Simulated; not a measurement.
**Moving the knobs of a GW run on GeAs (P-1)**

A base run on GeAs (P-1), then changed inputs.

Program: an electronic-structure code. Level of theory: G0W0 on LDA, plane waves, PAW. Results are calculated unless marked as measured.

## Step 1: Starting point

The cell holds 12 atoms: 6 Ge and 6 As. Cell: a = 3.810 Å, b = 7.669 Å, c = 9.322 Å, α = 81.7°, β = 90.0°, γ = 75.6°.

The structure was relaxed with LDA. The runs that relaxed it are not among those shown. The default PAW set here is soft_2. Its files were made with PBE.

## Step 2: The base run: 4×4×2 mesh, 408 empty bands, screening to 78 eV

G0W0 replaces the xc potential by the self-energy, built once from these orbitals. Only a window of levels is corrected, while the sums run over the empty bands that the input names.

File input.yaml:

```yaml
crystal:
  lattice:
    - [3.809960537, 0.001389526, -0.0012181437]
    - [1.9021475307, 7.4185883367, -0.3943153868]
    - [0.0023216536, 1.8711395419, 9.1323759766]
  atoms:
    - { symbol: Ge, position: [0.2510184794, 0.4978583377, 0.2149353356] }
    - { symbol: Ge, position: [0.7489815206, 0.5021416623, 0.7850646644] }
    - { symbol: Ge, position: [0.3758913918, 0.2482705518, 0.0734264158] }
    - { symbol: Ge, position: [0.6241086082, 0.7517294482, 0.9265735842] }
    - { symbol: Ge, position: [0.9307196347, 0.1385984007, 0.4108530784] }
    - { symbol: Ge, position: [0.0692803653, 0.8614015993, 0.5891469216] }
    - { symbol: As, position: [0.6460427981, 0.7077281778, 0.191331586] }
    - { symbol: As, position: [0.3539572019, 0.2922718222, 0.808668414] }
    - { symbol: As, position: [0.972992444, 0.0541104297, 0.1624129269] }
    - { symbol: As, position: [0.027007556, 0.9458895703, 0.8375870731] }
    - { symbol: As, position: [0.3346671312, 0.3307145391, 0.460748272] }
    - { symbol: As, position: [0.6653328688, 0.6692854609, 0.539251728] }
kpoints:
  mp_grid: { grid: [4, 4, 2] }
hamiltonian:
  xc: lda
scf:
  occupations: { method: fixed }
gw:
  n_empty_bands: 408
  ecut_chi: 78
  qp_bands: [v4, c4]
  qp_kpoints: band_edges
  screening: { model: contour_deformation }
```

Run with:

```bash
$ dft run input.yaml --threads 3 --pin off --max-ram 92160MiB --backend cuda --events-out ev --progress --plain --runs-dir out --devices 1 --max-vram 13GiB
```

Numbers of over 12 decimals in the logs are rounded to 6 here.

Output:

```text
GPUs: using 1 of 1 available (devices: 1).
Engine: dft, x86_64-unknown-linux-gnu
Pseudopotentials: kind: paw
Pseudopotential: Ge, paw, valence charge 14, recommended cutoff 420 eV (normal), Ge.paw
Pseudopotential: As, paw, valence charge 15, recommended cutoff 420 eV (normal), As.paw
Functional definition: SPW92
  exchange = slater_x
  correlation = pw_c
device memory: the entry about to start is reckoned to put 4.7 GiB on a device that reports 54.2 GiB free (of which the cap on the GPU budget leaves the run 13.0 GiB)
GPU FFT provider: cuFFT
GPU libraries: cuBLAS 13.8.2, cuFFT 12.4.0, cuSOLVER 12.3.4
Crystal: 12 atoms, lattice volume = 260.905 Å³
Basis set: ecut = 420 eV, 5125 PW (Γ)
Bands: 105, of which v1, the nominal top of the filled ones, is band 87 counted from 1 (86 counted from 0)
Symmetry: 2 space group operations
Space group: P-1 (ITA 2), of the structure as read, at distance tolerance 6.4e-5 Å
k-points: 20 of 32
Non-local potential: Ge, projectors of the file, l = 0: 2, l = 1: 2, l = 2: 3, l = 3: 1
Non-local potential: As, projectors of the file, l = 0: 2, l = 1: 2, l = 2: 3, l = 3: 1
PAW form: soft (Blöchl's): semilocal exchange-correlation on the pseudo side does not see the compensation charge
PAW frozen core: Ge, regenerated for the run's functional, and the local potential with it (the file was generated under x = pbe(κ = 0.804, μ = 0.219515), c = pbe(β = 0.066725))
PAW frozen core: As, regenerated for the run's functional, and the local potential with it (the file was generated under x = pbe(κ = 0.804, μ = 0.219515), c = pbe(β = 0.066725))
PAW one-centre angular grid: Ge, 590 points (default); XC on 64 Gauss nodes
PAW one-centre angular grid: As, 590 points (default); XC on 64 Gauss nodes
Initial density: superposition of atomic densities (neutral atoms: chi_scale 0, normalization atom), corrected by the library's trained network
Initial wavefunctions: pseudopotential atomic-orbital guess
GPU buffer pool allocated for 93312 grid points (all kernels)
GPU transforms: local potential and band sums: pruned to the plane-wave sphere, on 25×54×64
Functional: x = slater, c = lda
SCF iter   1: F=—  HF=-53936.522370 eV  |F-HF|=—  |Δ(HF+E_count)|=         —  Δρ=5.01e-3  dr2=3.82e-2  ethr=1.77e-3  ⟨swp⟩=5.0  Hψ=6326  notcnv=0  defer=311
preconditioner: auto → Resta (q_TF=auto, 2.550 Å⁻¹)  ε∞=4.3  [insulator: Δε(μ)=0.171 eV  Ē_g=9.318 eV  n_scr=68 (ndim 8)  ℏωp=16.9 eV  f_vac=0.034  ε∞_Penn≈4.3]
SCF iter   2: F=—  HF=-53936.504718 eV  |F-HF|=—  |Δ(HF+E_count)|=   1.77e-2  Δρ=2.83e-3  dr2=1.20e-2  ethr=2.20e-5  ⟨swp⟩=2.0  Hψ=2460  notcnv=0  defer=320
SCF iter   3: F=—  HF=-53936.500976 eV  |F-HF|=—  |Δ(HF+E_count)|=   3.74e-3  Δρ=4.12e-4  dr2=5.31e-4  ethr=6.87e-6  ⟨swp⟩=2.0  Hψ=3057  notcnv=0  defer=320
[...]
E_smearing   = -0.000000  (= −TS)
  E_closure    = 0.000000  (closes the sum)
  Σ components = -53936.500662   (vs F -53936.500662, Δ=0.00e0)
--- Band table (eV; the first three rows and the last of 20) ---
  k-point 0: bands = [... 83 lower, 7.6685, 7.8104, 8.0327, 8.3569, 10.1351, 10.6788, 11.1445, 11.5138, ... 14 higher]
  k-point 1: bands = [... 83 lower, 7.9786, 8.0580, 8.3207, 8.4075, 10.1097, 10.2814, 10.3700, 10.9090, ... 14 higher]
  k-point 2: bands = [... 83 lower, 8.1206, 8.2481, 8.2702, 8.8515, 10.0813, 10.3814, 10.4486, 11.1171, ... 14 higher]
  k-point 19: bands = [... 83 lower, 7.1752, 7.7623, 8.3150, 8.3371, 9.7695, 10.0793, 10.1101, 11.0919, ... 14 higher]
--- G₀W₀: contour deformation, 8 samples at zero and on the imaginary axis and 1 off it, 32 q-points, 408 empty bands' worth ---
  eigenvalues of the whole cell's RPA ε∞ on this k-mesh (on a slab, of 1 + 4πα/V) = 24.2497, 24.7074, 231.1233; static W/v taken at q = 0 is 0.020826
  gw.qp_kpoints: band_edges: 13 of 20 stored k-points solved, in 1 pass; an edge of the gap read off the rows below is read off those points alone
    valence top: of the k-points left out ik 7 came nearest to being solved in a further pass, in band 86 (counted from 1, as in the quasiparticle table): it holds the edge there only if its correction is more favourable than any solved in that band by at least 0.874 eV; those differ by 0.379 eV
    conduction bottom: of the k-points left out ik 7 came nearest to being solved in a further pass, in band 88 (counted from 1, as in the quasiparticle table): it holds the edge there only if its correction is more favourable than any solved in that band by at least 0.346 eV; those differ by 0.229 eV
  `?` marks the rows in doubt; gw_qp.tsv's column doubts and the gw_qp event give each row's grounds
    ik  band        ε_KS         Σx   Σc(E_QP)       V_xc       Z   E_QP_lin       E_QP  E_QP is
     1    84      7.9786   -16.3563     1.4940   -14.8684  0.7134     7.9847     7.9847  root
     1    85      8.0580   -15.3700     1.2092   -14.1847  0.7125     8.0816     8.0820  root
     1    86      8.3207   -16.3447     1.3183   -15.0492  0.7185     8.3433     8.3436  root
     1    87      8.4075   -15.5306     0.8110   -14.8216  0.7227     8.5074     8.5094  root
     1    88     10.1097    -9.1601    -3.5307   -13.1379  0.7304    10.4999    10.5568  root
     1    89     10.2814    -9.2961    -3.5321   -13.2677  0.7257    10.6648    10.7208  root
     1    90     10.3700    -9.4537    -3.6487   -13.5893  0.7310    10.8016    10.8570  root
     1    91     10.9090    -9.2525    -3.8979   -13.6371  0.7189    11.3354    11.3956  root
[...]
4    91     10.6852    -8.5730    -3.7449   -12.5681  0.7275    10.9490    10.9354  root ?
[...]
15    91     11.0920    -8.2118    -3.8917   -12.4496  0.7280    11.3970    11.4381  root ?
[...]
19    87      8.3371   -15.3486     1.1048   -14.2845  0.7154     8.3774     8.3780  root
    19    88      9.7695    -9.8092    -3.3597   -13.6730  0.7358    10.2176    10.2736  root
    19    89     10.0793   -10.4169    -3.3875   -14.3488  0.7280    10.5706    10.6237  root
    19    90     10.1101    -9.6244    -3.4234   -13.5158  0.7310    10.5186    10.5781  root
    19    91     11.0919    -8.2135    -3.8915   -12.4516  0.7280    11.3970    11.4384  root ?
[key lines of the parts left out:]
SCF converged after 7 iterations
Free energy (F): -53936.500662 eV
Fermi energy:    9.355550 eV
```

Wall time 72 s (1 × NVIDIA H100 80GB HBM3 (shared by 6 runs) with 3 threads of AMD EPYC 7R13 (Zen 3), shared host); peak memory 2.7 GiB; 2 min of CPU time.

This step gave:

```yaml
bands_summed: 495
rpa_eps_infinity_on_this_mesh_eigenvalues: 24.25, 24.71, 231.1
plane_waves_in_the_screening_matrix: 419
q_points_in_the_mesh: 32
g0w0_gap_on_the_mesh: 0.4798 eV
k_of_the_valence_top: 0, -0.5, -0.5
k_of_the_conduction_bottom: 0, -0.5, -0.5
starting_gap_on_the_mesh: 0.1653 eV
z_at_the_valence_top: 0.7279
z_at_the_conduction_bottom: 0.7345
least_direct_g0w0_gap_on_the_computed_points: 0.4798 eV
```

The gap on the mesh goes from 0.17 eV to 0.48 eV, a correction of +0.31 eV. Between the two edge states, bare exchange in place of the xc potential would open the gap by 3.27 eV, and correlation takes back 2.95 eV.

## Step 3: Variant: no symmetry

input.yaml, as its differences from that of step 2:

```diff
@@ -18,2 +18,3 @@
     - { symbol: As, position: [0.6653328688, 0.6692854609, 0.539251728] }
+  symmetry: { detect: false }
 kpoints:
@@ -25,4 +26,4 @@
 gw:
-  n_empty_bands: 408
-  ecut_chi: 78
+  n_empty_bands: 275
+  ecut_chi: 60
   qp_bands: [v4, c4]
```

Output:

```text
GPUs: using 1 of 1 available (devices: 1).
[...]
GPU FFT provider: cuFFT
GPU libraries: cuBLAS 13.8.2, cuFFT 12.4.0, cuSOLVER 12.3.4
Crystal: 12 atoms, lattice volume = 260.905 Å³
Basis set: ecut = 420 eV, 5125 PW (Γ)
Bands: 105, of which v1, the nominal top of the filled ones, is band 87 counted from 1 (86 counted from 0)
Symmetry: 1 space group operations
k-points: 20 of 32 (time reversal used)
[...]
GPU buffer pool allocated for 93312 grid points (all kernels)
[...]
SCF iter   1: F=—  HF=-53936.522353 eV  |F-HF|=—  |Δ(HF+E_count)|=         —  Δρ=5.01e-3  dr2=3.82e-2  ethr=1.77e-3  ⟨swp⟩=5.0  Hψ=6330  notcnv=0  defer=311
[...]
SCF iter   7: F=-53936.500662 eV  HF=-53936.500662 eV  |F-HF|=5.16e-8  |Δ(HF+E_count)|=   2.69e-7  Δρ=5.24e-6  dr2=9.64e-8  ethr=5.75e-11  ⟨swp⟩=8.1  Hψ=8988  notcnv=0
SCF 1 converged in 7 iterations: F = -53936.500662 eV  dr2 = 9.64e-8
[...]
NSCF: frozen V_eff on 20 k-points
[...]
G₀W₀ screening: q 1/20
[... further progress lines ...]
[...]
SCF converged after 7 iterations
Free energy (F): -53936.500662 eV
[...]
Internal energy: -53936.500662 eV  (E = F + TS)
E sigma→0 (E₀):  -53936.500662 eV
Fermi energy:    9.355550 eV
[...]
--- Band table (eV; the first three rows and the last of 20) ---
  k-point 0: bands = [... 83 lower, 7.6685, 7.8104, 8.0327, 8.3569, 10.1351, 10.6788, 11.1445, 11.5138, ... 14 higher]
  k-point 1: bands = [... 83 lower, 7.9786, 8.0580, 8.3207, 8.4075, 10.1097, 10.2814, 10.3700, 10.9090, ... 14 higher]
  k-point 2: bands = [... 83 lower, 8.1206, 8.2481, 8.2702, 8.8515, 10.0813, 10.3814, 10.4486, 11.1171, ... 14 higher]
  k-point 19: bands = [... 83 lower, 7.1752, 7.7623, 8.3150, 8.3371, 9.7695, 10.0793, 10.1101, 11.0919, ... 14 higher]
[...]
1    84      7.9786   -16.3563     1.6517   -14.8684  0.7147     8.1382     8.1424  root
     1    85      8.0580   -15.3700     1.3528   -14.1847  0.7137     8.2213     8.2256  root
     1    86      8.3207   -16.3447     1.4806   -15.0492  0.7201     8.5009     8.5059  root
     1    87      8.4075   -15.5306     0.9693   -14.8216  0.7241     8.6599     8.6678  root
     1    88     10.1097    -9.1601    -3.4198   -13.1379  0.7311    10.6162    10.6677  root
     1    89     10.2814    -9.2961    -3.4143   -13.2677  0.7265    10.7873    10.8386  root
     1    90     10.3700    -9.4537    -3.5311   -13.5893  0.7318    10.9244    10.9746  root
     1    91     10.9090    -9.2525    -3.7753   -13.6371  0.7200    11.4611    11.5183  root
[...]
19    88      9.7695    -9.8092    -3.2408   -13.6730  0.7366    10.3406    10.3924  root
    19    89     10.0793   -10.4169    -3.2529   -14.3488  0.7291    10.7084    10.7583  root
    19    90     10.1101    -9.6244    -3.3054   -13.5158  0.7318    10.6414    10.6961  root
    19    91     11.0919    -8.2135    -3.7730   -12.4516  0.7288    11.5009    11.5570  root
```

It took 73 s on 1 × NVIDIA H100 80GB HBM3 (shared by 6 runs) with 3 threads; peak memory 2.1 GiB; 1.9 min of CPU time.

The G0W0 gap on the mesh is 0.452 eV.

Against the base:

| setting | base | variant |
| --- | --- | --- |
| empty bands | 408 | 275 |
| screening cutoff (eV) | 78 | 60 |
| symmetry detection | - | false |

| quantity | variant | base |
| --- | --- | --- |
| starting gap on the mesh | 0.165 | 0.165 |
| G0W0 gap on the mesh | 0.452 | 0.480 |
| least direct G0W0 gap on the computed points | 0.452 | 0.480 |
| Z at the valence top | 0.729 | 0.728 |
| Z at the conduction bottom | 0.735 | 0.735 |

## Step 4: What came out

```
base        : 0.48 eV, 72 s
no symmetry : 0.45 eV, 73 s
```

No symmetry: the gap moves by −0.03 eV. The variant differs from the base in empty bands, screening cutoff and symmetry detection together, so the change can't be laid to one of them. Symmetry itself changes the cost, not the physics. All runs here use a coarse mesh and modest cutoffs; they test settings and are not final values. The 4×4×2 mesh is coarse for this cell (its supercell is 15 Å along the shortest edge). The RPA ε∞ on it, from the LDA start, is 24.25, 24.71 and 231.12; such meshes misread the long-range screening, most where the gap is narrow. On this mesh the RPA ε∞ passes 90, more than nearly any semiconductor shows; a coarse mesh does this where one point with a narrow direct gap carries much weight. The screening is then too strong, and the G0W0 gap should not be taken as the material's. The many-body steps are scalar-relativistic: spin-orbit coupling is not in them.

[Paths, hosts, dates, memory and timing lines, banners, echoed tables and standing remarks are left out of the program output.]

[Logs are printed without paths, hosts, clocks, repeated set-up lines and the standing remarks that a program may print on its own settings, such as how far it seeks lower states.]

[Runs of the session that timed out or met a known fault of the program may be left out.]

[Cells called generated may have been cut or substituted from an entry of the Crystallography Open Database or the Materials Project.]

[Hosts, paths, dates, database ids (printed as entryN), source tags and the programs' standing remarks are cut or masked in the printed files.]
